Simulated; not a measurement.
**Charge state −1 of H_i (antibonding, by N) in GaN (F-43m)**

Aim: the structure, spin and electronic states of H_i (antibonding, by N) in GaN (F-43m) with charge −1. The model is a cell of 54 host atoms with 1 H put in.

Main program and level: unnamed code; plane-wave PAW DFT, r2SCAN; relaxation and single points of a defect supercell at fixed charge in a uniform background.

## 1. The starting structure

The cell holds 55 atoms: 27 Ga, 27 N and 1 H. Its edges and angles: a = 9.542 Å, b = 9.542 Å, c = 9.542 Å, α = 60.0°, β = 60.0°, γ = 60.0°. It derives from GaN (space group F-43m). Nearest the centre at fractional (0.461, 0.284, 0.461): H55 at 0.00 Å, N28 at 1.03 Å, Ga29 at 1.88 Å, Ga45 at 1.88 Å, Ga27 at 1.88 Å, N40 at 2.41 Å, N24 at 2.41 Å, N22 at 2.41 Å. The cell carries charge −1.

As a file:

```xyz
55
Lattice="0.0000 6.7473 6.7473 6.7473 0.0000 6.7473 6.7473 6.7473 0.0000" Properties=species:S:1:pos:R:3 pbc="T T T"
Ga    0.0000    0.0000    0.0000
N     1.1245    1.1245    1.1245
Ga    2.2491    2.2491    0.0000
N     3.3736    3.3736    1.1245
Ga    4.4982    4.4982    0.0000
N     5.6227    5.6227    1.1245
Ga    2.2491    0.0000    2.2491
N     3.3736    1.1245    3.3736
Ga    4.4982    2.2491    2.2491
N     5.6227    3.3736    3.3736
Ga    6.7473    4.4982    2.2491
N     7.8718    5.6227    3.3736
Ga    4.4982    0.0000    4.4982
N     5.6227    1.1245    5.6227
Ga    6.7473    2.2491    4.4982
N     7.8718    3.3736    5.6227
Ga    8.9964    4.4982    4.4982
N    10.1209    5.6227    5.6227
Ga    0.0000    2.2491    2.2491
N     1.1245    3.3736    3.3736
Ga    2.2491    4.4982    2.2491
N     3.3736    5.6227    3.3736
Ga    4.4982    6.7473    2.2491
N     5.6227    7.8718    3.3736
Ga    2.2491    2.2491    4.4982
N     3.3736    3.3736    5.6227
Ga    4.4982    4.4982    4.4982
N     5.6227    5.6227    5.6227
Ga    6.7473    6.7473    4.4982
N     7.8718    7.8718    5.6227
Ga    4.4982    2.2491    6.7473
N     5.6227    3.3736    7.8718
Ga    6.7473    4.4982    6.7473
N     7.8718    5.6227    7.8718
Ga    8.9964    6.7473    6.7473
N    10.1209    7.8718    7.8718
Ga    0.0000    4.4982    4.4982
N     1.1245    5.6227    5.6227
Ga    2.2491    6.7473    4.4982
N     3.3736    7.8718    5.6227
Ga    4.4982    8.9964    4.4982
N     5.6227   10.1209    5.6227
Ga    2.2491    4.4982    6.7473
N     3.3736    5.6227    7.8718
Ga    4.4982    6.7473    6.7473
N     5.6227    7.8718    7.8718
Ga    6.7473    8.9964    6.7473
N     7.8718   10.1209    7.8718
Ga    4.4982    4.4982    8.9964
N     5.6227    5.6227   10.1209
Ga    6.7473    6.7473    8.9964
N     7.8718    7.8718   10.1209
Ga    8.9964    8.9964    8.9964
N    10.1209   10.1209   10.1209
H     5.0281    6.2174    5.0281
```

Screening for the image-charge correction: ε∞ = 6.00, ε0 = 10.56, computed on the host (DFPT, PBEsol, on the r2SCAN cell), and a cell off the functional's own equilibrium shifts the ionic part.

The cell's shortest repeat is 9.5 Å.

## 2. Relaxing the atoms, r2SCAN

Random displacements of about 0.05 Å break the site symmetry at the start, so that the relaxation can reach a distorted minimum if there is one. Forces are taken on a 2×2×2 shifted mesh. The cell holds 1 electron more than the neutral one, with a uniform background that keeps it neutral on the whole.

Input file qm1.relax/input.yaml:

```yaml
crystal:
  lattice:
    - [0.0, 6.74729083, 6.74729083]
    - [6.74729083, 0.0, 6.74729083]
    - [6.74729083, 6.74729083, 0.0]
  atoms:
    - { symbol: Ga, position: [0.0, 0.0, 0.0] }
    - { symbol: "N", position: [0.08333333, 0.08333333, 0.08333333] }
    - { symbol: Ga, position: [0.0, 0.0, 0.33333333] }
    - { symbol: "N", position: [0.08333333, 0.08333333, 0.41666667] }
    - { symbol: Ga, position: [0.0, 0.0, 0.66666667] }
    - { symbol: "N", position: [0.08333333, 0.08333333, 0.75] }
    - { symbol: Ga, position: [0.0, 0.33333333, 0.0] }
    - { symbol: "N", position: [0.08333333, 0.41666667, 0.08333333] }
    - { symbol: Ga, position: [0.0, 0.33333333, 0.33333333] }
    - { symbol: "N", position: [0.08333333, 0.41666667, 0.41666667] }
    - { symbol: Ga, position: [0.0, 0.33333333, 0.66666667] }
    - { symbol: "N", position: [0.08333333, 0.41666667, 0.75] }
    - { symbol: Ga, position: [0.0, 0.66666667, 0.0] }
    - { symbol: "N", position: [0.08333333, 0.75, 0.08333333] }
    - { symbol: Ga, position: [0.0, 0.66666667, 0.33333333] }
    - { symbol: "N", position: [0.08333333, 0.75, 0.41666667] }
    - { symbol: Ga, position: [0.0, 0.66666667, 0.66666667] }
    - { symbol: "N", position: [0.08333333, 0.75, 0.75] }
    - { symbol: Ga, position: [0.33333333, 0.0, 0.0] }
    - { symbol: "N", position: [0.41666667, 0.08333333, 0.08333333] }
    - { symbol: Ga, position: [0.33333333, 0.0, 0.33333333] }
    - { symbol: "N", position: [0.41666667, 0.08333333, 0.41666667] }
    - { symbol: Ga, position: [0.33333333, 0.0, 0.66666667] }
    - { symbol: "N", position: [0.41666667, 0.08333333, 0.75] }
    - { symbol: Ga, position: [0.33333333, 0.33333333, 0.0] }
    - { symbol: "N", position: [0.41666667, 0.41666667, 0.08333333] }
    - { symbol: Ga, position: [0.33333333, 0.33333333, 0.33333333] }
    - { symbol: "N", position: [0.41666667, 0.41666667, 0.41666667] }
    - { symbol: Ga, position: [0.33333333, 0.33333333, 0.66666667] }
    - { symbol: "N", position: [0.41666667, 0.41666667, 0.75] }
    - { symbol: Ga, position: [0.33333333, 0.66666667, 0.0] }
    - { symbol: "N", position: [0.41666667, 0.75, 0.08333333] }
    - { symbol: Ga, position: [0.33333333, 0.66666667, 0.33333333] }
    - { symbol: "N", position: [0.41666667, 0.75, 0.41666667] }
    - { symbol: Ga, position: [0.33333333, 0.66666667, 0.66666667] }
    - { symbol: "N", position: [0.41666667, 0.75, 0.75] }
    - { symbol: Ga, position: [0.66666667, 0.0, 0.0] }
    - { symbol: "N", position: [0.75, 0.08333333, 0.08333333] }
    - { symbol: Ga, position: [0.66666667, 0.0, 0.33333333] }
    - { symbol: "N", position: [0.75, 0.08333333, 0.41666667] }
    - { symbol: Ga, position: [0.66666667, 0.0, 0.66666667] }
    - { symbol: "N", position: [0.75, 0.08333333, 0.75] }
    - { symbol: Ga, position: [0.66666667, 0.33333333, 0.0] }
    - { symbol: "N", position: [0.75, 0.41666667, 0.08333333] }
    - { symbol: Ga, position: [0.66666667, 0.33333333, 0.33333333] }
    - { symbol: "N", position: [0.75, 0.41666667, 0.41666667] }
    - { symbol: Ga, position: [0.66666667, 0.33333333, 0.66666667] }
    - { symbol: "N", position: [0.75, 0.41666667, 0.75] }
    - { symbol: Ga, position: [0.66666667, 0.66666667, 0.0] }
    - { symbol: "N", position: [0.75, 0.75, 0.08333333] }
    - { symbol: Ga, position: [0.66666667, 0.66666667, 0.33333333] }
    - { symbol: "N", position: [0.75, 0.75, 0.41666667] }
    - { symbol: Ga, position: [0.66666667, 0.66666667, 0.66666667] }
    - { symbol: "N", position: [0.75, 0.75, 0.75] }
    - { symbol: H, position: [0.460735, 0.284462, 0.460735] }
  host:
    repeats: [3, 3, 3]
    atoms:
      - { symbol: Ga, position: [0.0, 0.0, 0.0] }
      - { symbol: "N", position: [0.25, 0.25, 0.25] }
total_charge: -1
basis:
  ecutwfc: 500
  xc_grid: 2
hamiltonian:
  xc: r2scan
  pseudopotentials: { kind: paw, paw: { folder: soft_1 } }
kpoints:
  mp_grid: { grid: [2, 2, 2], shift: [0.5, 0.5, 0.5] }
scf:
  occupations: { method: fixed }
  max_iter: 80
output:
  forces: true
  charged_corrections:
    epsilon: 6.0
    static_epsilon: 10.56
    defect_position: [0.460735, 0.284462, 0.460735]
relax:
  f_tol: 0.02
  max_steps: 80
  random_displacement: { amplitude: 0.05, seed: 86 }
checkpoint:
  write: "../qm1.relax.run"
  compress: false
  write_wavefunctions: true
  write_every: 100000
```

Run with:

```console
$ dft run input.yaml --threads 4 --pin off --max-ram 15073MiB --backend cpu --events-out ev --progress --plain --runs-dir out
```

Numbers of over 12 decimals in the logs are rounded to 6 here.

Log:

```text
[... repeated set-up lines and file paths are left out, and long positions are rounded to six places ...]
Engine: dft, aarch64-unknown-linux-gnu
Pseudopotentials: kind: paw
Pseudopotential: Ga, paw, valence charge 13, recommended cutoff 500 eV (meta_gga), soft_1/Ga.paw
Pseudopotential: N, paw, valence charge 5, recommended cutoff 500 eV (meta_gga), soft_1/N.paw
Pseudopotential: H, paw, valence charge 1, recommended cutoff 500 eV (meta_gga), soft_1/H.paw
Functional definition: r2SCAN
  parameter k0 = 0.174
  parameter k1 = 0.065
  parameter a1 = 4.9479
  exchange = r2scan_x(k0 = k0, k1 = k1, a1 = a1)
  correlation = r2scan_c
Crystal: 55 atoms, lattice volume = 614.353 Å³
Basis set: ecut = 500 eV, 15593 PW (Γ), exchange–correlation on 144×144×144 points (8 copies of the dense FFT grid, shifted against one another)
Bands: 299, of which v1, the nominal top of the filled ones, is band 244 counted from 1 (243 counted from 0)
Symmetry: 1 space group operations
k-points: 4 of 8 (time reversal used)
Non-local potential: Ga, projectors of the file, l = 0: 2, l = 1: 2, l = 2: 3, l = 3: 1
Non-local potential: N, projectors of the file, l = 0: 2, l = 1: 2, l = 2: 1
Non-local potential: H, projectors of the file, l = 0: 2, l = 1: 1
PAW form: soft (Blöchl's): semilocal exchange-correlation on the pseudo side does not see the compensation charge
PAW frozen core: Ga, regenerated for the run's functional (the file was generated under x = pbe(κ = 0.804, μ = 0.219515), c = pbe(β = 0.066725))
PAW frozen core: N, regenerated for the run's functional (the file was generated under x = pbe(κ = 0.804, μ = 0.219515), c = pbe(β = 0.066725))
PAW one-centre angular grid: Ga, 590 points (default); XC on 160 Gauss nodes
PAW one-centre angular grid: N, 302 points (default); XC on 160 Gauss nodes
PAW one-centre angular grid: H, 302 points (default); XC on 160 Gauss nodes
Initial density: superposition of atomic densities (chi_scale 0.1, normalization cell, long waves kept (reshape's long-wave potential 0.04 eV rms))
Initial wavefunctions: pseudopotential atomic-orbital guess
Functional: x = r2scan, c = r2scan; τ floored in thin density (d = 2e-4 eV/Å³)
SCF iter   1: F=—  HF=-112771.469192 eV  |F-HF|=—  |Δ(HF+E_count)|=         —  Δρ=1.10e-1  dr2=6.50e1  dr2_τ=8.03e0  ethr=3.10e-3  ⟨swp⟩=4.2  Hψ=3155  notcnv=0  defer=201
preconditioner: auto → Resta (q_TF=auto, 2.626 Å⁻¹)  ε∞=4.5  [insulator: Δε(μ)=0.584 eV  Ē_g=17.733 eV  n_scr=168 (ndim 8)  ℏωp=33.1 eV  f_vac=0.000  ε∞_Penn≈4.5]
SCF iter   2: F=—  HF=-112758.515580 eV  |F-HF|=—  |Δ(HF+E_count)|=    1.30e1  Δρ=4.93e-2  dr2=8.47e0  dr2_τ=1.02e0  ethr=3.10e-3  ⟨swp⟩=3.0  Hψ=2314  notcnv=0  defer=210
SCF iter   3: F=—  HF=-112759.732269 eV  |F-HF|=—  |Δ(HF+E_count)|=    1.22e0  Δρ=1.77e-2  dr2=1.38e0  dr2_τ=9.15e-2  ethr=1.74e-3  ⟨swp⟩=2.0  Hψ=1338  notcnv=0  defer=210
SCF iter   4: F=—  HF=-112759.721671 eV  |F-HF|=—  |Δ(HF+E_count)|=   1.06e-2  Δρ=3.26e-3  dr2=5.98e-2  dr2_τ=5.50e-3  ethr=2.84e-4  ⟨swp⟩=2.0  Hψ=1323  notcnv=0  defer=211
SCF iter   5: F=—  HF=-112759.733408 eV  |F-HF|=—  |Δ(HF+E_count)|=   1.17e-2  Δρ=2.31e-3  dr2=1.73e-2  dr2_τ=9.28e-4  ethr=1.22e-5  ⟨swp⟩=3.0  Hψ=2320  notcnv=0  defer=212
SCF iter   6: F=—  HF=-112759.731631 eV  |F-HF|=—  |Δ(HF+E_count)|=   1.78e-3  Δρ=7.69e-4  dr2=3.22e-3  dr2_τ=1.06e-4  ethr=3.54e-6  ⟨swp⟩=2.0  Hψ=1949  notcnv=0  defer=212
SCF iter   7: F=—  HF=-112759.731599 eV  |F-HF|=—  |Δ(HF+E_count)|=   3.18e-5  Δρ=1.96e-4  dr2=2.26e-4  dr2_τ=2.08e-5  ethr=6.60e-7  ⟨swp⟩=2.5  Hψ=2182  notcnv=0  defer=212
SCF iter   8: F=-112759.731575 eV  HF=-112759.731567 eV  |F-HF|=7.31e-6  |Δ(HF+E_count)|=   3.14e-5  Δρ=4.78e-5  dr2=8.74e-6  dr2_τ=3.21e-7  ethr=2.05e-9  ⟨swp⟩=3.0  Hψ=4632  notcnv=0
SCF 1 converged in 8 iterations: F = -112759.731575 eV  dr2 = 8.74e-6
  greatest PAW one-centre occupation: 0.995 electrons in one spin orbital (limit 2), on the Ga atom at site 26 (counted from 0), in its partial waves of l = 2
relax step   1: F+E_penalty+E_count = -112759.73157480 eV  Δ(F+E_penalty+E_count) = +0.000e0 eV  max|allowed force component| = 3.513e0 eV/Å  Δτ_max = 0.0000 Å  (8 SCF iters, dr2 threshold 1.00e-5 eV, accepted)
[... the SCF cycles and remarks between the steps are left out from here to the last step ...]
relax step   2: F+E_penalty+E_count = -112761.20228085 eV  Δ(F+E_penalty+E_count) = -1.471e0 eV  max|allowed force component| = 1.576e0 eV/Å  Δτ_max = 0.1064 Å  (6 SCF iters, dr2 threshold 1.00e-4 eV, accepted)
relax step   3: F+E_penalty+E_count = -112761.31893807 eV  Δ(F+E_penalty+E_count) = -1.167e-1 eV  max|allowed force component| = 3.756e0 eV/Å  Δτ_max = 0.1098 Å  (6 SCF iters, dr2 threshold 1.00e-4 eV, accepted)
relax step   4: F+E_penalty+E_count = -112761.68395846 eV  Δ(F+E_penalty+E_count) = -3.650e-1 eV  max|allowed force component| = 2.968e-1 eV/Å  Δτ_max = 0.1254 Å  (5 SCF iters, dr2 threshold 1.00e-4 eV, accepted)
relax step   5: F+E_penalty+E_count = -112761.70794389 eV  Δ(F+E_penalty+E_count) = -2.399e-2 eV  max|allowed force component| = 1.056e-1 eV/Å  Δτ_max = 0.0440 Å  (6 SCF iters, dr2 threshold 5.51e-6 eV, accepted)
relax step   6: F+E_penalty+E_count = -112761.72361538 eV  Δ(F+E_penalty+E_count) = -1.567e-2 eV  max|allowed force component| = 3.144e-1 eV/Å  Δτ_max = 0.0646 Å  (7 SCF iters, dr2 threshold 6.97e-7 eV, accepted)
relax step   7: F+E_penalty+E_count = -112761.80035560 eV  Δ(F+E_penalty+E_count) = -7.674e-2 eV  max|allowed force component| = 1.167e0 eV/Å  Δτ_max = 0.1965 Å  (7 SCF iters, dr2 threshold 1.25e-5 eV, accepted)
relax step   8: F+E_penalty+E_count = -112761.96408969 eV  Δ(F+E_penalty+E_count) = -1.637e-1 eV  max|allowed force component| = 1.470e0 eV/Å  Δτ_max = 0.1950 Å  (6 SCF iters, dr2 threshold 1.00e-4 eV, accepted)
relax step   9: F+E_penalty+E_count = -112762.12968596 eV  Δ(F+E_penalty+E_count) = -1.656e-1 eV  max|allowed force component| = 6.591e-1 eV/Å  Δτ_max = 0.1996 Å  (6 SCF iters, dr2 threshold 1.00e-4 eV, accepted)
relax step  10: F+E_penalty+E_count = -112762.17419285 eV  Δ(F+E_penalty+E_count) = -4.451e-2 eV  max|allowed force component| = 1.829e-1 eV/Å  Δτ_max = 0.0604 Å  (5 SCF iters, dr2 threshold 8.73e-5 eV, accepted)
relax step  11: F+E_penalty+E_count = -112762.18675335 eV  Δ(F+E_penalty+E_count) = -1.256e-2 eV  max|allowed force component| = 9.682e-2 eV/Å  Δτ_max = 0.0229 Å  (6 SCF iters, dr2 threshold 2.58e-6 eV, accepted)
relax step  12: F+E_penalty+E_count = -112762.18892843 eV  Δ(F+E_penalty+E_count) = -2.175e-3 eV  max|allowed force component| = 6.929e-2 eV/Å  Δτ_max = 0.0205 Å  (6 SCF iters, dr2 threshold 7.22e-7 eV, accepted)
relax step  13: F+E_penalty+E_count = -112762.18991294 eV  Δ(F+E_penalty+E_count) = -9.845e-4 eV  max|allowed force component| = 1.102e-2 eV/Å  Δτ_max = 0.0154 Å  (6 SCF iters, dr2 threshold 1.35e-6 eV, accepted)
iter 1 solved again at ethr=1.86e-11 eV; its pass at ethr=3.10e-3 eV (dr2=9.06e-8 eV) is discarded
SCF iter   1: F=—  HF=-112762.189913 eV  |F-HF|=—  |Δ(HF+E_count)|=         —  Δρ=3.87e-6  dr2=9.05e-8  dr2_τ=5.82e-9  ethr=1.86e-11  ⟨swp⟩=1.0  Hψ=3020  notcnv=0  defer=202
SCF iter   2: F=-112762.189913 eV  HF=-112762.189913 eV  |F-HF|=1.95e-8  |Δ(HF+E_count)|=   1.76e-8  Δρ=2.27e-6  dr2=3.26e-8  dr2_τ=1.01e-9  ethr=1.85e-11  ⟨swp⟩=4.0  Hψ=3501  notcnv=0
SCF 14 converged in 2 iterations: F = -112762.189913 eV  dr2 = 3.26e-8
relax step  14: F+E_penalty+E_count = -112762.18991298 eV  Δ(F+E_penalty+E_count) = -4.002e-8 eV  max|allowed force component| = 1.102e-2 eV/Å  Δτ_max = 0.0000 Å  (2 SCF iters, accepted)
NSCF: frozen V_eff on 4 k-points
the band table was solved once a step of the walk had ended and its energy, with any forces and stress, was formed, with the checks that follow a solve (4643 applications of the Hamiltonian). They found nothing against the state; [...]
iter 1 solved again at ethr=6.67e-12 eV; its pass at ethr=3.10e-3 eV (dr2=3.25e-8 eV) is discarded
SCF iter   1: F=—  HF=-112762.189913 eV  |F-HF|=—  |Δ(HF+E_count)|=         —  Δρ=2.27e-6  dr2=3.25e-8  dr2_τ=1.01e-9  ethr=6.67e-12  ⟨swp⟩=1.0  Hψ=3320  notcnv=0
SCF iter   2: F=-112762.189913 eV  HF=-112762.189913 eV  |F-HF|=8.79e-9  |Δ(HF+E_count)|=   1.44e-8  Δρ=1.55e-6  dr2=1.56e-8  dr2_τ=2.30e-10  ethr=6.67e-12  ⟨swp⟩=3.0  Hψ=3164  notcnv=0
SCF 15 converged in 2 iterations: F = -112762.189913 eV  dr2 = 1.56e-8
NSCF: frozen V_eff on 4 k-points
the band table was solved once a step of the walk had ended and its energy, with any forces and stress, was formed, with the checks that follow a solve (3551 applications of the Hamiltonian). They found nothing against the state; [...]
SCF converged after 2 iterations
Free energy (F): -112762.189913 eV
Harris-Foulkes:  -112762.189913 eV  (|F-HF|=8.79e-9)
Internal energy: -112762.189913 eV  (E = F + TS)
E sigma→0 (E₀):  -112762.189913 eV
Fermi energy:    12.228029 eV
--- Per-component energies (eV) ---
  E_band       = -386.623901
  E_kinetic    = 6537.739144
  E_local      = -38121.869830  (includes V_loc(G=0)·N_el)
  E_nonlocal   = -1433.833664
  E_hartree    = 24215.643788
  E_xc         = -3153.354423
  E_vxc        = -3816.967921  (∫ρ·V_xc dr)
  E_paw        = -57810.536230  (= ΣΔE_a)
  E_vpaw       = -12191.438297  (= ΣTr[D̂ρ^β])
  E_aug_tail   = 0.000435  (compensation charges beyond the density's cutoff)
  E_vtau       = 208.458754  (kinetic-family band-sum trace: ∫τ·v_τ [+ j·A + Jᵃ·Aᵃ] dr)
  E_ewald      = -42977.548120
  E_core_change = -18.431014  (= ΣΔE_core)
  E_smearing   = -0.000000  (= −TS)
  E_closure    = 0.000000  (closes the sum)
  E_deformation_potential = -18.137281  (in the stress; not in F)
  Σ components = -112762.189913   (vs F -112762.189913, Δ=0.00e0)
--- Forces (eV/Å), atoms counted from 1 ---
  atom   1  Ga    -0.00137452    -0.00080402     0.00043175
  atom   2  N      0.00025690    -0.00026586     0.00110373
  [... 19 atoms left out ...]
  atom  22  N      0.00019666     0.00320263     0.00129442
  atom  23  Ga    -0.00175092    -0.00024217     0.00537246
  atom  24  N      0.00614623     0.00474795    -0.00552418
  [... 2 atoms left out ...]
  atom  27  Ga     0.00255217     0.00419624     0.00185006
  atom  28  N     -0.00875455     0.00096899     0.00034369
  atom  29  Ga    -0.00002260    -0.00036395    -0.00034608
  [... 10 atoms left out ...]
  atom  40  N      0.00051002    -0.00265928    -0.00429256
  atom  41  Ga    -0.00203735    -0.00598592    -0.00041441
  [... 3 atoms left out ...]
  atom  45  Ga     0.00151472    -0.00120416    -0.00354985
  [... 9 atoms left out ...]
  atom  55  H      0.00119470    -0.00195481     0.00241009
  max |Σ_I F_I| component: 2.04e-3 eV/Å
--- Charged-cell corrections in eV (Makov–Payne, q = -1.000 e, ε = 10.560) ---
  F (periodic)     = -112762.189913  (uncorrected; the corrections below are reported, never added to it)
  E_corr1          = +0.231646  (monopole, q²α_M/2εL)
  F Makov-Payne    = -112761.958267  (F + E_corr1; no measured alignment; for a localised charge, not one spread in a band: unchecked)
  no potential alignment in this run, which stands beside a crystal: run the host's input off dft write-host-input, and read the two finished runs by dft place-levels (neither reads a slab, a wire or a sheet, whose cell leaves a vacuum)
--- Band table (eV) ---
  k-point 0: bands = ["-7.8826", "-7.1570", "-6.7652", "-6.6234", [... 291 left out ...] "19.0835", "19.6210", "19.6758", "19.7824"]
  k-point 1: bands = ["-7.8621", "-7.0532", "-6.8856", "-6.7346", [... 291 left out ...] "19.0759", "19.1940", "19.3276", "19.4199"]
  [... further k-points left out ...]
--- Relaxed structure (14 steps of the walk, 14 accepted, 0 SCFs on fresh bases) ---
  F+E_penalty+E_count = -112762.18991298 eV   max|allowed force component| = 1.102e-2 eV/Å
  atoms:
    - { symbol: Ga, position: [-0.001392, 0.005161, -0.001076] }
    - { symbol: N, position: [0.080682, 0.090655, 0.080963] }
    [... 19 atoms left out ...]
    - { symbol: N, position: [0.414044, 0.081836, 0.414301] }
    - { symbol: Ga, position: [0.331579, 0.001189, 0.666941] }
    - { symbol: N, position: [0.413954, 0.082110, 0.756290] }
    [... 2 atoms left out ...]
    - { symbol: Ga, position: [0.328200, 0.337490, 0.328491] }
    - { symbol: N, position: [0.450003, 0.315267, 0.450362] }
    - { symbol: Ga, position: [0.328302, 0.337939, 0.671681] }
    [... 10 atoms left out ...]
    - { symbol: N, position: [0.756137, 0.082080, 0.414173] }
    - { symbol: Ga, position: [0.666619, 0.001247, 0.666861] }
    [... 3 atoms left out ...]
    - { symbol: Ga, position: [0.671359, 0.337954, 0.328597] }
    [... 9 atoms left out ...]
    - { symbol: H, position: [0.493102, 0.185690, 0.493516] }
```

It took 12 min on 4 threads of Arm Neoverse V1, shared host; peak memory 5.3 GiB; 46 min of CPU time.

Relaxation path:

| step | energy less that of the first step (eV) | largest force component (eV/Å) |
| --- | --- | --- |
| 1 | 0.0000 | 3.5127 |
| 2 | -1.4707 | 1.5758 |
| 3 | -1.5874 | 3.7560 |
| 4 | -1.9524 | 0.2968 |
| 5 | -1.9764 | 0.1056 |
| 6 | -1.9920 | 0.3144 |
| 7 | -2.0688 | 1.1672 |
| 8 | -2.2325 | 1.4705 |
| 9 | -2.3981 | 0.6591 |
| 10 | -2.4426 | 0.1829 |
| 11 | -2.4552 | 0.0968 |
| 12 | -2.4574 | 0.0693 |
| 13 | -2.4583 | 0.0110 |
| 14 | -2.4583 | 0.0110 |

The atoms that moved most (Å, from the sites as typed, ahead of the random displacement, the mean shift of all atoms taken out):

| atom | dx | dy | dz | length |
| --- | --- | --- | --- | --- |
| N28 | -0.461 | 0.457 | -0.462 | 0.797 |
| H55 | -0.449 | 0.445 | -0.450 | 0.776 |
| N34 | 0.055 | -0.025 | 0.055 | 0.081 |
| N32 | 0.026 | -0.053 | 0.053 | 0.079 |
| N16 | 0.052 | -0.052 | 0.026 | 0.078 |
| Ga33 | -0.041 | 0.045 | -0.039 | 0.073 |
| Ga27 | -0.009 | -0.062 | -0.009 | 0.063 |
| Ga29 | 0.061 | 0.005 | -0.005 | 0.061 |

The largest force component ends at 0.0110 eV/Å, within the tolerance of 0.02 eV/Å. The energy fell by 2.46 eV, counted from the randomly displaced start.

Neighbours of H55 at the end:

| atom | distance (Å) |
| --- | --- |
| N28 | 1.010 |
| N22 | 2.047 |
| N24 | 2.052 |
| N40 | 2.054 |
| Ga27 | 2.230 |
| Ga29 | 2.233 |
| Ga45 | 2.234 |
| Ga23 | 2.337 |
| Ga39 | 2.339 |
| Ga41 | 2.343 |

(Part 1 of 2 ends here.)

[Logs are printed without paths, hosts, clocks, repeated set-up lines and the standing remarks that a program may print on its own settings, such as how far it seeks lower states.]

[Hosts, paths, dates, database ids (printed as entryN), source tags and the programs' standing remarks are cut or masked in the printed files.]

[A defect's name tells the site on which it was built; relaxed atoms can leave that site.]

[For some hosts the program warned that the k-mesh of the response run may be too coarse for force constants and the static dielectric constant; such warnings are not shown here.]
